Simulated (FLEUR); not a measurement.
## Magnetic state of EuSe from several starts

Does EuSe prefer parallel or opposed moments?

Method: LDA (VWN) with U = 6.7 eV, J = 0.7 eV on Eu f; all-electron FLAPW, Dirac cores, scalar-relativistic bands, in FLEUR MaX-R8.1.

## 1. Set-up

Symmetry: Fm-3m, No. 225, cubic system. The conventional cell has a = 6.191 Å, b = 6.191 Å, c = 6.191 Å, α = 90.00°, β = 90.00°, γ = 90.00°. Nearest to Eu lie 6 Se at 3.10 Å. Nearest to Se lie 6 Eu at 3.10 Å. Farther neighbours and most contacts between anions are not listed.

## 2. Start 1: ferro +

The parallel start is the test of whether parallel moments hold. A Hubbard U acts on the open shell, since semilocal functionals spread its electrons too much.

The file n_mmp_mat seeds the f occupations with whole cubic orbitals by Hund's first rule, so that the U acts from the first pass. inpgen writes inp.xml from crystal.txt; cutoffs, mixing, functional, smearing and local orbitals are then set in the file. The k list default-1 (kpts.xml, not shown) is a Γ-centred 6×6×6 mesh; where the ranks do not divide the number of points, some are split in two of half the weight.

File inp.xml:

```
<?xml version="1.0" encoding="UTF-8" standalone="no"?>
<fleurInput fleurInputVersion="0.39">
   <comment>
      EuSe
   </comment>
   <calculationSetup>
      <cutoffs Kmax="3.6" Gmax="10.8" GmaxXC="10.8" numbands="0"/>
      <scfLoop itmax="130" minDistance="0.0001" maxIterBroyd="15" imix="Anderson" alpha="0.05" precondParam="0.0" spinf="2.0" sdNocoIR="T"/>
      <coreElectrons ctail="T" frcor="F" kcrel="0" coretail_lmax="0"/>
      <xcFunctional name="vwn" relativisticCorrections="F"/>
      <magnetism jspins="2"/>
      <soc l_soc="F" theta="0.0" phi="0.0" spav="F"/>
      <expertModes spex="0" secvar="F"/>
      <geometryOptimization l_f="F" forcealpha="1.0" forcemix="BFGS" epsdisp="0.00001" epsforce="0.00001"/>
      <ldaU l_linMix="F" mixParam="0.05" spinf="1.0"/>
   </calculationSetup>
   <cell>
      <bzIntegration valenceElectrons="33.0" mode="hist" fermiSmearingEnergy="0.00293995">
         <kPointListSelection listName="default-1"/>
         <xi:include xmlns:xi="http://www.w3.org/2001/XInclude" href="kpts.xml"> </xi:include>
      </bzIntegration>
      <xi:include xmlns:xi="http://www.w3.org/2001/XInclude" href="sym.xml"> </xi:include>
      <bulkLattice scale="1.0">
         <bravaisMatrix>
            <row-1>    0.0000000000000000     5.8496472186992996     5.8496472186992996</row-1>
            <row-2>    5.8496472186992996     0.0000000000000000     5.8496472186992996</row-2>
            <row-3>    5.8496472186992996     5.8496472186992996     0.0000000000000000</row-3>
         </bravaisMatrix>
      </bulkLattice>
   </cell>
   <atomSpecies>
      <species name="Europium (7.000" element="Eu" atomicNumber="63">
         <mtSphere radius="2.8" gridPoints="925" logIncrement="0.014"/>
         <atomicCutoffs lmax="10" lnonsphr="8"/>
         <electronConfig flipSpins="F">
            <coreConfig>(1s1/2) (2s1/2) (2p1/2) (2p3/2) (3s1/2) (3p1/2) (3p3/2) (4s1/2) (3d3/2) (3d5/2) (4p1/2) (4p3/2) (4d3/2) (4d5/2)</coreConfig>
            <valenceConfig>(5s1/2) (5p1/2) (5p3/2) (6s1/2) (4f5/2) (4f7/2)</valenceConfig>
            <stateOccupation state="(4f5/2)" spinUp="3.0" spinDown="0.0"/>
            <stateOccupation state="(4f7/2)" spinUp="4.0" spinDown="0.0"/>
         </electronConfig>
         <energyParameters s="6" p="6" d="5" f="4"/>
         <ldaU l="3" U="6.7" J="0.7" l_amf="F"/>
         <lo type="SCLO" l="0" n="5" eDeriv="0"/>
         <lo type="SCLO" l="1" n="5" eDeriv="0"/>
      </species>
      <species name="Selenium (Se)" element="Se" atomicNumber="34">
         <mtSphere radius="2.8" gridPoints="925" logIncrement="0.014"/>
         <atomicCutoffs lmax="10" lnonsphr="8"/>
         <electronConfig flipSpins="F">
            <coreConfig>(1s1/2) (2s1/2) (2p1/2) (2p3/2) (3s1/2) (3p1/2) (3p3/2)</coreConfig>
            <valenceConfig>(4s1/2) (3d3/2) (3d5/2) (4p1/2) (4p3/2)</valenceConfig>
            <stateOccupation state="(4p1/2)" spinUp="0.666667" spinDown="0.666667"/>
            <stateOccupation state="(4p3/2)" spinUp="1.333333" spinDown="1.333333"/>
         </electronConfig>
         <energyParameters s="4" p="4" d="3" f="4"/>
      </species>
   </atomSpecies>
   <atomGroups>
      <atomGroup species="Europium (7.000">
         <relPos label="                   1">.0000000000 .0000000000 .0000000000</relPos>
         <force calculate="T" relaxXYZ="TTT"/>
      </atomGroup>
      <atomGroup species="Selenium (Se)">
         <relPos label="                   2">1.000/2.000 1.000/2.000 1.000/2.000</relPos>
         <force calculate="T" relaxXYZ="TTT"/>
      </atomGroup>
   </atomGroups>
   <output dos="F" band="F" slice="F">
      <bandDOS minEnergy="-.5*Htr" maxEnergy="0.5*Htr" sigma="0.015" storeEVData="T"/>
      <plotting iplot="0" polar="F">
         <plot TwoD="T" vec1="  1.0  0.0  0.0" vec2="  0.0  1.0  0.0" vec3="  0.0  0.0  1.0" zero="  0.0  0.0  0.0" file="plot"/>
      </plotting>
      <moessbauerParams electricFieldGradient="F" isomerShift="F" coreHyperfine="F" valenceHyperfine="F"/>
   </output>
</fleurInput>
```

File crystal.txt:

```
EuSe
&input film=F cartesian=F /
0.00000000000  3.09550000000  3.09550000000
3.09550000000  0.00000000000  3.09550000000
3.09550000000  3.09550000000  0.00000000000
1.8897261246
1.0 1.0 1.0

2
63 0.00000000000  0.00000000000  0.00000000000 : 7.000
34 0.50000000000  0.50000000000  0.50000000000

&kpt div1=6 div2=6 div3=6 gamma=T /
```

Started as:

```bash
> OMP_NUM_THREADS=1 inpgen -f crystal.txt > inpgen.log  # inp.xml is then edited as shown
> OMP_NUM_THREADS=1 mpirun -n 4 fleur_MPI > fleur.log
```

Log:

```text
Welcome to FLEUR        (www.flapw.de)
      MaX-Release 8.1          (www.max-centre.eu)

 ========== k-point set info ==========
 Selected k-point list: default-1
 k-point list type: mesh
 6 x 6 x 6
 Number of k points: 16

 ------------Calculation Setup---------------------------
 Number of MPI-tasks      :            4
 Number of PE/node        :            4
 Number of OMP-threads    :            1
 k-points in parallel     :            4
 pe's per k-point         :            1
 No of k-point loops      :            4
 Eigenvalue solver        :       lapack
 Number of basis functions:          344
 Approximate size of matrices (H+S) per k-point:         0.002 GB
 --------------------------------------------------------
 Iteration:     1   Distance:       5.07149286 me/bohr^3
 Iteration:     2   Distance:       4.64543080 me/bohr^3
 Iteration:     3   Distance:       2.32757340 me/bohr^3
 Iteration:     4   Distance:       1.05073479 me/bohr^3
 Iteration:     5   Distance:       0.98109172 me/bohr^3
 Iteration:     6   Distance:       0.38478933 me/bohr^3
 Iteration:     7   Distance:       0.19361937 me/bohr^3
 Iteration:     8   Distance:       0.05500173 me/bohr^3
 Iteration:     9   Distance:       0.01392948 me/bohr^3
 Iteration:    10   Distance:       0.01530635 me/bohr^3
 Iteration:    11   Distance:       0.00318445 me/bohr^3
 Iteration:    12   Distance:       0.00162501 me/bohr^3
 Iteration:    13   Distance:       0.00034255 me/bohr^3
 Iteration:    14   Distance:       0.00003601 me/bohr^3

 ********************************************************************
 Run finished successfully
 Stop message:
   all done
 ********************************************************************

--- out.xml (last complete iteration) ---
<iteration numberForCurrentRun="   14" overallNumber="   14">
         [... left out ...]
         <bandgap value="1.4508068367" units="eV"/>
         <sumValenceSingleParticleEnergies value="-18.5586316233" units="Htr"/>
         <FermiEnergy value="0.2058217307" units="Htr"/>
         <valenceDensity>
            <mtCharges spin="1">
               <mtCharge atomType="1" total="11.0535243" s="1.0411828" p="2.9313915" d="0.1714359" f="6.9073399"/>
               <mtCharge atomType="2" total="7.7715472" s="0.8935476" p="1.8647381" d="5.0051227" f="0.0055320"/>
            </mtCharges>
            <mtCharges spin="2">
               <mtCharge atomType="1" total="4.0960871" s="1.0346355" p="2.9038208" d="0.1389123" f="0.0164932"/>
               <mtCharge atomType="2" total="7.8280037" s="0.8972129" p="1.9226488" d="5.0035067" f="0.0032273"/>
            </mtCharges>
            <spinDependentCharge spin="1" total="20.0000000" interstitial="1.1749285" mtSpheres="18.8250715"/>
            <spinDependentCharge spin="2" total="13.0000000" interstitial="1.0759091" mtSpheres="11.9240909"/>
            <totalCharge value="33.0000000000"/>
         </valenceDensity>
         [... left out ...]
         <allElectronCharges>
            <spinDependentCharge spin="1" total="52.0000000" interstitial="1.1749399" mtSpheres="50.8250601"/>
            <spinDependentCharge spin="2" total="45.0000000" interstitial="1.0759226" mtSpheres="43.9240774"/>
            <totalCharge value="96.9999999860"/>
         </allElectronCharges>
         <magneticMomentsInMTSpheres units="muBohr">
            <globalMagMoment atomType="1" vec="0.00000   0.00000   6.95744"/>
            <localMagMoment atomType="1" vec="0.00000   0.00000   6.95744"/>
            <globalMagMoment atomType="2" vec="0.00000   0.00000  -0.05646"/>
            <localMagMoment atomType="2" vec="0.00000   0.00000  -0.05646"/>
         </magneticMomentsInMTSpheres>
         <moessbauerParams unitsHFF="kG" unitsIS="e/bohr^3" unitsEFG="Htr/bohr^2">
         </moessbauerParams>
         <totalEnergy value="   -13272.3520025367" units="Htr">
            <sumOfEigenvalues value="    -8074.4495917303">
               <coreElectrons value="-8055.8909601070"/>
               <valenceElectrons value="-18.5586316233"/>
            </sumOfEigenvalues>
            <densityCoulombPotentialIntegral value="-21922.1597313792"/>
            <densityEffectivePotentialIntegral value="-22348.2093046422"/>
            <chargeDenXCDenIntegral value="-321.2278775088"/>
            <FockExchangeEnergyValence value="0.0000000000"/>
            <FockExchangeEnergyCore value="0.0000000000"/>
            <atomTypeDependentContributions atomType="1">
               <electronNucleiInteractionDifferentMTs value="13298.5871930209"/>
               <MadelungTerm value="-26.7709569467"/>
            </atomTypeDependentContributions>
            <atomTypeDependentContributions atomType="2">
               <electronNucleiInteractionDifferentMTs value="2931.8926997139"/>
               <MadelungTerm value="-7.3045694051"/>
            </atomTypeDependentContributions>
            <dftUCorrection value="-0.7514468364"/>
            <tkbTimesEntropy value="0.0000000000"/>
            <freeEnergy value="-13272.3520025367"/>
            <extrapolationTo0K value="-13272.3520025367"/>
         </totalEnergy>
         <ldaUDensityMatrix>
            <densityMatrixFor spin="1" atomType="1" uIndex="1" l="3" U="6.70000000" J="0.70000000">
               (+0.98739,+0.00000) (+0.00000,+0.00000) (+0.00000,+0.00000) (+0.00000,+0.00000) (+0.00077,+0.00000) (+0.00000,+0.00000) (+0.00000,+0.00000)
               (+0.00000,+0.00000) (+0.98530,+0.00000) (+0.00000,+0.00000) (+0.00000,+0.00000) (+0.00000,+0.00000) (+0.00109,+0.00000) (+0.00000,+0.00000)
               (+0.00000,+0.00000) (+0.00000,+0.00000) (+0.98699,+0.00000) (+0.00000,+0.00000) (+0.00000,+0.00000) (+0.00000,+0.00000) (+0.00077,+0.00000)
               (+0.00000,+0.00000) (+0.00000,+0.00000) (+0.00000,+0.00000) (+0.98799,+0.00000) (+0.00000,+0.00000) (+0.00000,+0.00000) (+0.00000,+0.00000)
               (+0.00077,+0.00000) (+0.00000,+0.00000) (+0.00000,+0.00000) (+0.00000,+0.00000) (+0.98699,+0.00000) (+0.00000,+0.00000) (+0.00000,+0.00000)
               (+0.00000,+0.00000) (+0.00109,+0.00000) (+0.00000,+0.00000) (+0.00000,+0.00000) (+0.00000,+0.00000) (+0.98530,+0.00000) (+0.00000,+0.00000)
               (+0.00000,+0.00000) (+0.00000,+0.00000) (+0.00077,+0.00000) (+0.00000,+0.00000) (+0.00000,+0.00000) (+0.00000,+0.00000) (+0.98739,+0.00000)
            </densityMatrixFor>
            <densityMatrixFor spin="2" atomType="1" uIndex="1" l="3" U="6.70000000" J="0.70000000">
               (+0.00313,+0.00000) (+0.00000,+0.00000) (+0.00000,+0.00000) (+0.00000,+0.00000) (+0.00148,+0.00000) (+0.00000,+0.00000) (+0.00000,+0.00000)
               (+0.00000,+0.00000) (+0.00063,+0.00000) (+0.00000,+0.00000) (+0.00000,+0.00000) (+0.00000,+0.00000) (+0.00059,+0.00000) (+0.00000,+0.00000)
               (+0.00000,+0.00000) (+0.00000,+0.00000) (+0.00236,+0.00000) (+0.00000,+0.00000) (+0.00000,+0.00000) (+0.00000,+0.00000) (+0.00148,+0.00000)
               (+0.00000,+0.00000) (+0.00000,+0.00000) (+0.00000,+0.00000) (+0.00427,+0.00000) (+0.00000,+0.00000) (+0.00000,+0.00000) (+0.00000,+0.00000)
               (+0.00148,+0.00000) (+0.00000,+0.00000) (+0.00000,+0.00000) (+0.00000,+0.00000) (+0.00236,+0.00000) (+0.00000,+0.00000) (+0.00000,+0.00000)
               (+0.00000,+0.00000) (+0.00059,+0.00000) (+0.00000,+0.00000) (+0.00000,+0.00000) (+0.00000,+0.00000) (+0.00063,+0.00000) (+0.00000,+0.00000)
               (+0.00000,+0.00000) (+0.00000,+0.00000) (+0.00148,+0.00000) (+0.00000,+0.00000) (+0.00000,+0.00000) (+0.00000,+0.00000) (+0.00313,+0.00000)
            </densityMatrixFor>
         </ldaUDensityMatrix>
         <ldaUDensityMatrixConvergence>
            <distance spin="1" distance="0.000000"/>
            <distance spin="2" distance="0.000000"/>
         </ldaUDensityMatrixConvergence>
         <densityConvergence units="me/bohr^3">
            <chargeDensity spin="1" distance="0.0000212631"/>
            <chargeDensity spin="2" distance="0.0000166099"/>
            <overallChargeDensity distance="0.0000360102"/>
            <spinDensity distance="0.0000126206"/>
         </densityConvergence>
      </iteration>
```

Elapsed: 6.2 s, on 4 MPI ranks of AMD EPYC 9R45, shared host; peak memory 0.26 GiB.

Numbers from this step:

| Quantity | Value |
| --- | --- |
| free energy | -361159.0967 eV |
| program's band gap on this mesh (in a metal only a level spacing) | 1.451 eV |
| magnetization | 7 μB |
| final state | ferromagnetic, with opposed induced moments |
| largest moment | 6.957 μB |

After 14 cycles the largest moment stands at 6.96 μB.

(Part 1 of 3 ends here.)

[Logs and program files are shortened in this print: banners, set-up blocks, solver, clock and traceback lines can be left out without a mark of their own.]

[Logs are printed without paths, hosts, clocks, repeated set-up lines and the standing remarks that a program may print on its own settings, such as how far it seeks lower states.]

[Hosts, paths, dates, database ids (printed as entryN), source tags and the programs' standing remarks are cut or masked in the printed files.]

[Where a cell is said to come from a database of computed structures, the database is the Materials Project.]
